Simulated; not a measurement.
## NaNiO2: which magnetic order is lowest

A self-consistent run ends on one state, which hangs on the start. Several orders of NaNiO2 are therefore started and their energies compared.

Main program and level: unnamed code; PBEsol with U = 6 eV on Ni d; plane-wave spin-polarised DFT, collinear, default PAW files, self-consistent single point.

Experimental background.

For NaNiO2, monoclinic Jahn-Teller distorted layered structure (30 g polycrystalline, solid-state synthesis in O2), “Ordering and Spin Waves in NaNiO2 : A Stacked Quantum Ferromagnet” (2004, arxiv:cond-mat/0409727) gives, by neutron diffraction: moment (ordered moment per Ni, approximate) about 1 μB [only stated as consistent with modelling of very weak magnetic Bragg peaks; no refined …].

Report form: the programs' logs are mostly left out.

## Step 1: The starting structure

It takes space group C2/m (No. 12, monoclinic). The conventional cell has a = 5.330 Å, b = 2.860 Å, c = 5.590 Å, α = 90.00°, β = 110.50°, γ = 90.00°. Nearest to Na lie 6 O at 2.29 to 2.34 Å. Ni has 6 O at 1.95 to 2.17 Å nearest. Nearest to O lie 3 Ni at 1.95 to 2.17 Å and 3 Na at 2.29 to 2.34 Å. Farther neighbours and most contacts between anions are not listed.

## Step 2: Start 1: ferro +

The first start has every moment pointing the same way.

Input file input.yaml:

```yaml
crystal:
  lattice:
    - [2.665, -1.43, 0.0]
    - [2.665, 1.43, 0.0]
    - [-1.9576592612, 0.0, 5.2359975379]
  atoms:
    - { symbol: Na, position: [0.5, 0.5, 0.5] }
    - { symbol: Ni, position: [0.0, 0.0, 0.0], spin: 2.0 }
    - { symbol: O, position: [0.278, 0.278, 0.795] }
    - { symbol: O, position: [0.722, 0.722, 0.205] }
magnetization:
  spin_polarized: true
kpoints:
  mp_grid: { grid: [12, 12, 6] }
hamiltonian:
  xc: pbesol
  hubbard: { sites: [{ species: Ni, l: d, u_eff: 6.0 }] }
scf:
  occupations: { method: fermi_dirac, width: 0.05 }
checkpoint:
  write: ground.run
  compress: false
  write_wavefunctions: false
  write_every: 100000
output:
  write_density: true
  write_potential: true
  elf: true
  volumetric_format: npy
```

On the command line:

```console
$ dft run input.yaml --threads 2 --pin off --max-ram 5120MiB --backend cpu --events-out ev --progress --plain --runs-dir out
```

Elapsed: 30 s, on 2 threads of Arm Neoverse V1, shared host; peak memory 0.67 GiB.

Site moment by atom:

| atom | site moment (μB) |
| --- | --- |
| Na1 | 0.00 |
| Ni2 | 1.15 |
| O3 | -0.09 |
| O4 | -0.09 |

The run ends ferromagnetic, with moments up to 1.15 μB.

Spin density in the ac plane of the conventional cell at fractional y = 0.000, with atoms of Na and Ni and O within 0.2 Å of it.

Values in e/Å³, 15 rows by 15 columns, each cell a mean:
```
 2.5  1.1  0.1  0.0  0.0  0.0  0.0  0.0  0.0  0.0  0.0  0.0  0.0  0.1  1.5
 0.3  0.2  0.0  0.0  0.0 -0.1  0.0  0.0  0.0  0.0  0.0  0.0  0.0  0.1  0.1
 0.0  0.0  0.0  0.1  0.0 -0.2  0.0  0.0  0.0  0.0  0.0  0.0  0.0  0.0  0.0
 0.0  0.0  0.0 -0.1  0.0  0.0  0.0  0.0  0.0  0.0  0.0  0.0  0.0  0.0  0.0
 0.0  0.0  0.0 -0.1  0.0  0.0  0.0  0.0  0.0  0.0  0.0  0.0  0.0  0.0  0.0
 0.0  0.0  0.0  0.0  0.0  0.0  0.0  0.0  0.0  0.0  0.0  0.0  0.0  0.0  0.0
 0.0  0.0  0.0  0.0  0.0  0.0  0.0  0.0  0.0  0.0  0.0  0.0  0.0  0.0  0.0
 0.0  0.0  0.0  0.0  0.0  0.0  0.0  0.0  0.0  0.0  0.0  0.0  0.0  0.0  0.0
 0.0  0.0  0.0  0.0  0.0  0.0  0.0  0.0  0.0  0.0  0.0  0.0  0.0  0.0  0.0
 0.0  0.0  0.0  0.0  0.0  0.0  0.0  0.0  0.0  0.0  0.0  0.0  0.0  0.0  0.0
 0.0  0.0  0.0  0.0  0.0  0.0  0.0  0.0  0.0  0.0  0.0 -0.1 -0.1  0.0  0.0
 0.0  0.0  0.0  0.0  0.0  0.0  0.0  0.0  0.0  0.0 -0.1 -0.1  0.0  0.0  0.0
 0.0  0.0  0.0  0.0  0.0  0.0  0.0  0.0  0.0 -0.1 -0.1  0.1  0.0  0.0  0.1
 0.7  0.3  0.0  0.0  0.0  0.0  0.0  0.0  0.0  0.0  0.0  0.0  0.0  0.2  0.9
 3.6  0.9  0.1  0.0  0.0  0.0  0.0  0.0  0.0  0.0  0.0  0.0  0.0  0.4  2.7
```
Columns run along a (5.3 Å), rows up along c (5.6 Å), edges of the conventional cell, whose origin can differ from the input's. Atoms in or near the plane, at fractional coordinates: Na at (0.50, 0.50), Ni at (0.00, 0.00), O at (0.28, 0.80), O at (0.72, 0.20).

Valence density in the ac plane of the conventional cell at fractional y = 0.000, with atoms of Na and Ni and O within 0.2 Å of it. It is the smooth field of the valence electrons, not physical close to the nuclei.

Ten steps, logarithmic in the rise over the least value, from '0' (0 e/Å³) to '9' (45 e/Å³), each cell a mean:
```
851112100000158
411344210000135
112555200000011
013554100000000
012332000000000
001110033200000
000000477400000
000001687300000
000001564100000
000000110012210
000000000244310
000000001355420
221000001455311
763000001232115
973000000111148
```
Columns run along a (5.3 Å), rows up along c (5.6 Å), edges of the conventional cell, whose origin can differ from the input's. Atoms in or near the plane, at fractional coordinates: Na at (0.50, 0.50), Ni at (0.00, 0.00), O at (0.28, 0.80), O at (0.72, 0.20).

ELF in the ac plane of the conventional cell at fractional y = 0.000, with atoms of Na and Ni and O within 0.2 Å of it. It is the smooth field of the valence electrons, not physical close to the nuclei.

Ten even steps from '_' (0.02) to '@' (0.85), each cell a mean:
```
++::..==****==::________::==**
--..==%%%%%%##--________..--==
..--%%%%++##%%==________....::
..**@@%%##@@##::__________....
::**@@@@@@%%--________________
..==##%%##--..==++==__________
__..--==....++++++**..________
__________==**--++++____..____
__________--****++..::++**==..
__________..----..--%%@@@@##--
________________--%%@@@@@@%%==
......________..**@@**++@@%%::
::::....______::**%%**%%@@==..
++==::..______..++%%%%%%==..::
##++::....::....::====--..::++
```
Columns run along a (5.3 Å), rows up along c (5.6 Å), edges of the conventional cell, whose origin can differ from the input's. Atoms in or near the plane, at fractional coordinates: Na at (0.50, 0.50), Ni at (0.00, 0.00), O at (0.28, 0.80), O at (0.72, 0.20).

## Step 3: Run 2 (antiferro q=(0,1/2,1/2) +−)

Wavevectors q are in fractions of the reciprocal vectors of the first cell as typed.

Now an order with opposed moments, at the same cutoff and smearing.

The shells start from the occupation matrices of the lowest run so far, in the hope that the orders share one orbital state.

This order needs a doubled cell of 8 atoms.

Input file input.yaml:

```yaml
crystal:
  lattice:
    - [2.665, -1.43, 0.0]
    - [5.33, 2.86, 0.0]
    - [0.7073407388, 1.43, 5.2359975379]
  atoms:
    - { symbol: Na, position: [0.5, 0.0, 0.5] }
    - { symbol: Na, position: [0.5, 0.5, 0.5] }
    - { symbol: Ni, position: [0.0, 0.0, 0.0], spin: 2.0 }
    - { symbol: Ni, position: [0.0, 0.5, 0.0], spin: -2.0 }
    - { symbol: O, position: [0.278, 0.7415, 0.795] }
    - { symbol: O, position: [0.278, 0.2415, 0.795] }
    - { symbol: O, position: [0.722, 0.2585, 0.205] }
    - { symbol: O, position: [0.722, 0.7585, 0.205] }
magnetization:
  spin_polarized: true
kpoints:
  mp_grid: { grid: [12, 6, 6] }
hamiltonian:
  xc: pbesol
  hubbard:
    occupation_matrices:
      a1_more:
        matrix:
          - [0.9975, -0.0013, 0.0, -0.0003, 0.0]
          - [-0.0013, 0.9918, 0.0, -0.004, 0.0]
          - [0.0, 0.0, 0.8031, 0.0, 0.1278]
          - [-0.0003, -0.004, 0.0, 0.9945, 0.0]
          - [0.0, 0.0, 0.1278, 0.0, 0.9137]
      a1_less:
        matrix:
          - [0.9949, 0.0311, 0.0, 0.0251, 0.0]
          - [0.0311, 0.5145, 0.0, -0.3858, 0.0]
          - [0.0, 0.0, 0.5563, 0.0, 0.3176]
          - [0.0251, -0.3858, 0.0, 0.6891, 0.0]
          - [0.0, 0.0, 0.3176, 0.0, 0.7683]
    sites:
      - { site: 2, l: d, u_eff: 6.0, starting_ns: [{ spin: up, occupation_matrix: a1_more }, { spin: down, occupation_matrix: a1_less }] }
      - { site: 3, l: d, u_eff: 6.0, starting_ns: [{ spin: up, occupation_matrix: a1_less }, { spin: down, occupation_matrix: a1_more }] }
scf:
  occupations: { method: fermi_dirac, width: 0.05 }
  lower_state_search: "off"
checkpoint:
  write: ground.run
  compress: false
  write_wavefunctions: false
  write_every: 100000
```

It took 98 s on 2 threads; peak memory 1.5 GiB; 3.2 min of CPU time.

Site moment by atom:

```csv
atom,site moment (μB)
Na1,0.00
Na2,0.00
Ni3,1.11
Ni4,-1.11
O5,-0.06
O6,0.06
O7,-0.06
O8,0.06
```

The run ends antiferromagnetic, with moments up to 1.11 μB, 2.12 meV an atom above the first run in free energy.

## Step 4: Run 3 (antiferro q=(0,1/2,0) +−)

A self-consistent run from these starting moments shows which magnetic state they lead to.

The shells start from the occupation matrices of the lowest run so far, in the hope that the orders share one orbital state.

This order needs a doubled cell of 8 atoms.

This run holds the same structure in another cell (c 5.474 → 5.590 Å, α 76.3 → 108.0°, β 90.6 → 108.0°).

input.yaml, the sections that differ from step 3:

```yaml
crystal:
  lattice:
    - [2.665, -1.43, 0.0]
    - [5.33, 2.86, 0.0]
    - [-1.9576592612, 0.0, 5.2359975379]
  atoms:
    - { symbol: Na, position: [0.5, 0.25, 0.5] }
    - { symbol: Na, position: [0.5, 0.75, 0.5] }
    - { symbol: Ni, position: [0.0, 0.0, 0.0], spin: 2.0 }
    - { symbol: Ni, position: [0.0, 0.5, 0.0], spin: -2.0 }
    - { symbol: O, position: [0.278, 0.139, 0.795] }
    - { symbol: O, position: [0.278, 0.639, 0.795] }
    - { symbol: O, position: [0.722, 0.361, 0.205] }
    - { symbol: O, position: [0.722, 0.861, 0.205] }
# magnetization, kpoints, hamiltonian, scf, checkpoint: as in step 3
```

Wall time 94 s (2 threads); peak memory 1.5 GiB.

Site moment by atom:

```
atom  site moment (μB)
 Na1              0.00
 Na2              0.00
 Ni3              1.10
 Ni4             -1.10
  O5              0.06
  O6             -0.06
  O7             -0.06
  O8              0.06
```

The run ends antiferromagnetic, with moments up to 1.10 μB, 2.61 meV an atom above the first run in free energy.

## Step 5: Run 4 (antiferro q=(0,0,1/2) +−)

The shells start from the occupation matrices of the lowest run so far, in the hope that the orders share one orbital state.

This order needs a doubled cell of 8 atoms.

This run holds the same structure in another cell (b 6.049 → 3.024 Å, c 5.590 → 11.180 Å).

input.yaml, the sections that differ from step 4:

```yaml
crystal:
  lattice:
    - [2.665, -1.43, 0.0]
    - [2.665, 1.43, 0.0]
    - [-3.9153185224, 0.0, 10.4719950758]
  atoms:
    - { symbol: Na, position: [0.5, 0.5, 0.25] }
    - { symbol: Na, position: [0.5, 0.5, 0.75] }
    - { symbol: Ni, position: [0.0, 0.0, 0.0], spin: 2.0 }
    - { symbol: Ni, position: [0.0, 0.0, 0.5], spin: -2.0 }
    - { symbol: O, position: [0.278, 0.278, 0.3975] }
    - { symbol: O, position: [0.278, 0.278, 0.8975] }
    - { symbol: O, position: [0.722, 0.722, 0.1025] }
    - { symbol: O, position: [0.722, 0.722, 0.6025] }
kpoints:
  mp_grid: { grid: [12, 12, 3] }
# magnetization, hamiltonian, scf, checkpoint: as in step 4
```

Elapsed: 48 s, on 2 threads; peak memory 0.98 GiB.

The run ends antiferromagnetic, with moments up to 1.14 μB, 0.685 meV an atom above the first run in free energy.

## Step 6: Order 5, typed as antiferro q=(1/2,1/2,1/2) +−

To compare like with like, the orbital state of the lowest run so far is carried over.

This order needs a doubled cell of 8 atoms.

This run holds the same structure in another cell (a 3.024 → 6.049 Å, b 3.024 → 5.330 Å, c 11.180 → 5.474 Å, α 108.0 → 82.6°, β 108.0 → 76.3°, γ 56.4 → 28.2°).

input.yaml, the sections that differ from step 5:

```yaml
crystal:
  lattice:
    - [5.33, -2.86, 0.0]
    - [5.33, 0.0, 0.0]
    - [0.7073407388, -1.43, 5.2359975379]
  atoms:
    - { symbol: Na, position: [0.75, 0.5, 0.5] }
    - { symbol: Na, position: [0.25, 0.5, 0.5] }
    - { symbol: Ni, position: [0.0, 0.0, 0.0], spin: 2.0 }
    - { symbol: Ni, position: [0.5, 0.0, 0.0], spin: -2.0 }
    - { symbol: O, position: [0.6025, 0.278, 0.795] }
    - { symbol: O, position: [0.1025, 0.278, 0.795] }
    - { symbol: O, position: [0.8975, 0.722, 0.205] }
    - { symbol: O, position: [0.3975, 0.722, 0.205] }
kpoints:
  mp_grid: { grid: [12, 12, 12] }
# magnetization, hamiltonian, scf, checkpoint: as in step 5
```

Elapsed: 1.8 min, on 2 threads; peak memory 2.5 GiB.

The run ends antiferromagnetic, with moments up to 1.14 μB, 0.285 meV an atom below the first run in free energy.

## Step 7: Order 6, typed as ferro +

An open shell under U can end in several orbital states, so this order is run again from the occupation matrices of the lowest run so far.

Input file input.yaml:

```yaml
crystal:
  lattice:
    - [2.665, -1.43, 0.0]
    - [2.665, 1.43, 0.0]
    - [-1.9576592612, 0.0, 5.2359975379]
  atoms:
    - { symbol: Na, position: [0.5, 0.5, 0.5] }
    - { symbol: Ni, position: [0.0, 0.0, 0.0], spin: 2.0 }
    - { symbol: O, position: [0.278, 0.278, 0.795] }
    - { symbol: O, position: [0.722, 0.722, 0.205] }
magnetization:
  spin_polarized: true
kpoints:
  mp_grid: { grid: [12, 12, 6] }
hamiltonian:
  xc: pbesol
  hubbard:
    occupation_matrices:
      a1_more:
        matrix:
          - [0.9978, -0.0007, 0.0, -0.0005, 0.0]
          - [-0.0007, 0.9952, 0.0, -0.002, 0.0]
          - [0.0, 0.0, 0.805, 0.0, 0.137]
          - [-0.0005, -0.002, 0.0, 0.9967, 0.0]
          - [0.0, 0.0, 0.137, 0.0, 0.9007]
      a1_less:
        matrix:
          - [0.9934, 0.034, 0.0, 0.0286, 0.0]
          - [0.034, 0.5228, 0.0, -0.3828, 0.0]
          - [0.0, 0.0, 0.5428, 0.0, 0.3127]
          - [0.0286, -0.3828, 0.0, 0.6877, 0.0]
          - [0.0, 0.0, 0.3127, 0.0, 0.7809]
    sites:
      - { site: 1, l: d, u_eff: 6.0, starting_ns: [{ spin: up, occupation_matrix: a1_more }, { spin: down, occupation_matrix: a1_less }] }
scf:
  occupations: { method: fermi_dirac, width: 0.05 }
  lower_state_search: "off"
checkpoint:
  write: ground.run
  compress: false
  write_wavefunctions: false
  write_every: 100000
```

The job ended after 23 s (2 threads; peak memory 0.65 GiB; 46 s of CPU time).

The run ends ferromagnetic, with moments up to 1.15 μB.

It ends on the same state as the earlier run of this order.

## Step 8: Start 7: antiferro q=(0,0,1/2) +−

The same order again, its shells started from the orbital state of the lowest run.

Edit input.yaml of step 7 so:

```diff
@@ -4,8 +4,12 @@
     - [2.665, 1.43, 0.0]
-    - [-1.9576592612, 0.0, 5.2359975379]
+    - [-3.9153185224, 0.0, 10.4719950758]
   atoms:
-    - { symbol: Na, position: [0.5, 0.5, 0.5] }
+    - { symbol: Na, position: [0.5, 0.5, 0.25] }
+    - { symbol: Na, position: [0.5, 0.5, 0.75] }
     - { symbol: Ni, position: [0.0, 0.0, 0.0], spin: 2.0 }
-    - { symbol: O, position: [0.278, 0.278, 0.795] }
-    - { symbol: O, position: [0.722, 0.722, 0.205] }
+    - { symbol: Ni, position: [0.0, 0.0, 0.5], spin: -2.0 }
+    - { symbol: O, position: [0.278, 0.278, 0.3975] }
+    - { symbol: O, position: [0.278, 0.278, 0.8975] }
+    - { symbol: O, position: [0.722, 0.722, 0.1025] }
+    - { symbol: O, position: [0.722, 0.722, 0.6025] }
 magnetization:
@@ -13,3 +17,3 @@
 kpoints:
-  mp_grid: { grid: [12, 12, 6] }
+  mp_grid: { grid: [12, 12, 3] }
 hamiltonian:
@@ -33,3 +37,4 @@
     sites:
-      - { site: 1, l: d, u_eff: 6.0, starting_ns: [{ spin: up, occupation_matrix: a1_more }, { spin: down, occupation_matrix: a1_less }] }
+      - { site: 2, l: d, u_eff: 6.0, starting_ns: [{ spin: up, occupation_matrix: a1_more }, { spin: down, occupation_matrix: a1_less }] }
+      - { site: 3, l: d, u_eff: 6.0, starting_ns: [{ spin: up, occupation_matrix: a1_less }, { spin: down, occupation_matrix: a1_more }] }
 scf:
```

Wall time 52 s (2 threads); peak memory 0.98 GiB; 1.7 min of CPU time.

The run ends antiferromagnetic, with moments up to 1.14 μB, 0.685 meV an atom above the first run in free energy.

It ends on the same state as the earlier run of this order.

(Part 1 of 2 ends here.)

[Logs and program files are shortened in this print: banners, set-up blocks, solver, clock and traceback lines can be left out without a mark of their own.]

[Logs are printed without paths, hosts, clocks, repeated set-up lines and the standing remarks that a program may print on its own settings, such as how far it seeks lower states.]

[Hosts, paths, dates, database ids (printed as entryN), source tags and the programs' standing remarks are cut or masked in the printed files.]

[Where a cell is said to come from a database of computed structures, the database is the Materials Project.]
